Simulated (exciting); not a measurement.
Consider ZnS, space group F-43m.

```cif
data_structure
_symmetry_space_group_name_H-M 'P 1'
_symmetry_Int_Tables_number 1
_cell_length_a 3.8212
_cell_length_b 3.8212
_cell_length_c 3.8212
_cell_angle_alpha 60.000
_cell_angle_beta 60.000
_cell_angle_gamma 60.000
_cell_volume 39.45
loop_
_atom_site_label
_atom_site_type_symbol
_atom_site_fract_x
_atom_site_fract_y
_atom_site_fract_z
_atom_site_occupancy
Zn1 Zn 0.75000 0.75000 0.75000 1
S2 S 0.00000 0.00000 0.00000 1
```

Absorber: atom 2, with 4 Zn at 2.34 Å (tetrahedral, site symmetry -43m). Method: exciting, all-electron LAPW+lo, PBE, exchange and screened direct term (singlet BSE), 5×5×5 shifted k points, 16 conduction bands, |G+q| up to 3 bohr⁻¹, full RPA screening with nempty = 37, Lorentzian half width 0.45 eV.

The database entry behind the starting cell differs from later determinations by our own check (about 0.1 % short), so it need not match the best structure at ambient conditions.

Q: What does the S K spectrum look like, and is there a bound core exciton?

Bound core exciton? Undecided on this mesh: the first bright state (over 5 % of the brightest) lies at 0.34 eV from the Kohn–Sham onset and at -0.18 eV from the lowest bare transition of its own mesh; weaker or dark states reach down to -0.07 eV. Maxima (height): 0.9 eV (1.00), 3.1 eV (0.55), 4.7 eV (0.47), 8.0 eV (0.26) and 13.5 eV (0.28).

Energy from the Kohn–Sham onset, core level to the lowest empty state found on the meshes used; Im ε in relative units:

```
E (eV)  Im ε
  -3.0  0.02
  -2.5  0.03
  -2.0  0.04
  -1.5  0.05
  -1.0  0.08
  -0.5  0.13
   0.0  0.27
   0.5  0.64
   1.0  1.00
   1.5  0.81
   2.0  0.60
   2.5  0.52
   3.0  0.54
   3.5  0.49
   4.0  0.41
   4.5  0.45
   5.0  0.46
   5.5  0.41
   6.0  0.37
   6.5  0.31
   7.0  0.27
   7.5  0.25
   8.0  0.26
   8.5  0.26
   9.0  0.22
   9.5  0.16
  10.0  0.13
  10.5  0.15
  11.0  0.19
  11.5  0.20
  12.0  0.25
  12.5  0.26
  13.0  0.27
  13.5  0.28
  14.0  0.25
  14.5  0.25
  15.0  0.23
  15.5  0.22
  16.0  0.22
  16.5  0.18
  17.0  0.15
  17.5  0.14
  18.0  0.13
  18.5  0.13
  19.0  0.13
  19.5  0.12
```

A mesh of 125 points doesn't converge binding energies. The kernel cutoff is low for a compact core orbital, so the effect of exchange is a lower bound. The zero comes from the unshifted 5×5×5 ground-state mesh; it is exact only where the band minimum lies on that mesh. The Kohn–Sham onset, 2401 eV, is no photon energy (tabulated edge of the element: 2472 eV): the scale needs a rigid shift. No quasiparticle correction widens the gap or stretches the bands. Vibrations and energy-dependent lifetimes are left out. The structure is a published determination, not relaxed.

Measured cost of this study's runs, whether or not they are used above (exciting, PBE, LAPW, ZnS, 2 atoms, k-mesh 5×5×5), all on 4 MPI ranks of Arm Neoverse V1, shared host:

| run | empty bands | runs | wall time |
| --- | --- | --- | --- |
| SCF | – | 2 | 14 to 16 s each |
| core-level BSE | 16 | 1 | 11 min |

Each time is that of one step. Some steps read the files of earlier runs, which need not all be listed here.

[Banner, clock and machine lines of the logs are left out without a mark of their own.]

[Logs are printed without paths, hosts, clocks, repeated set-up lines and the standing remarks that a program may print on its own settings, such as how far it seeks lower states.]

[Hosts, paths, dates, database ids (printed as entryN), source tags and the programs' standing remarks are cut or masked in the printed files.]
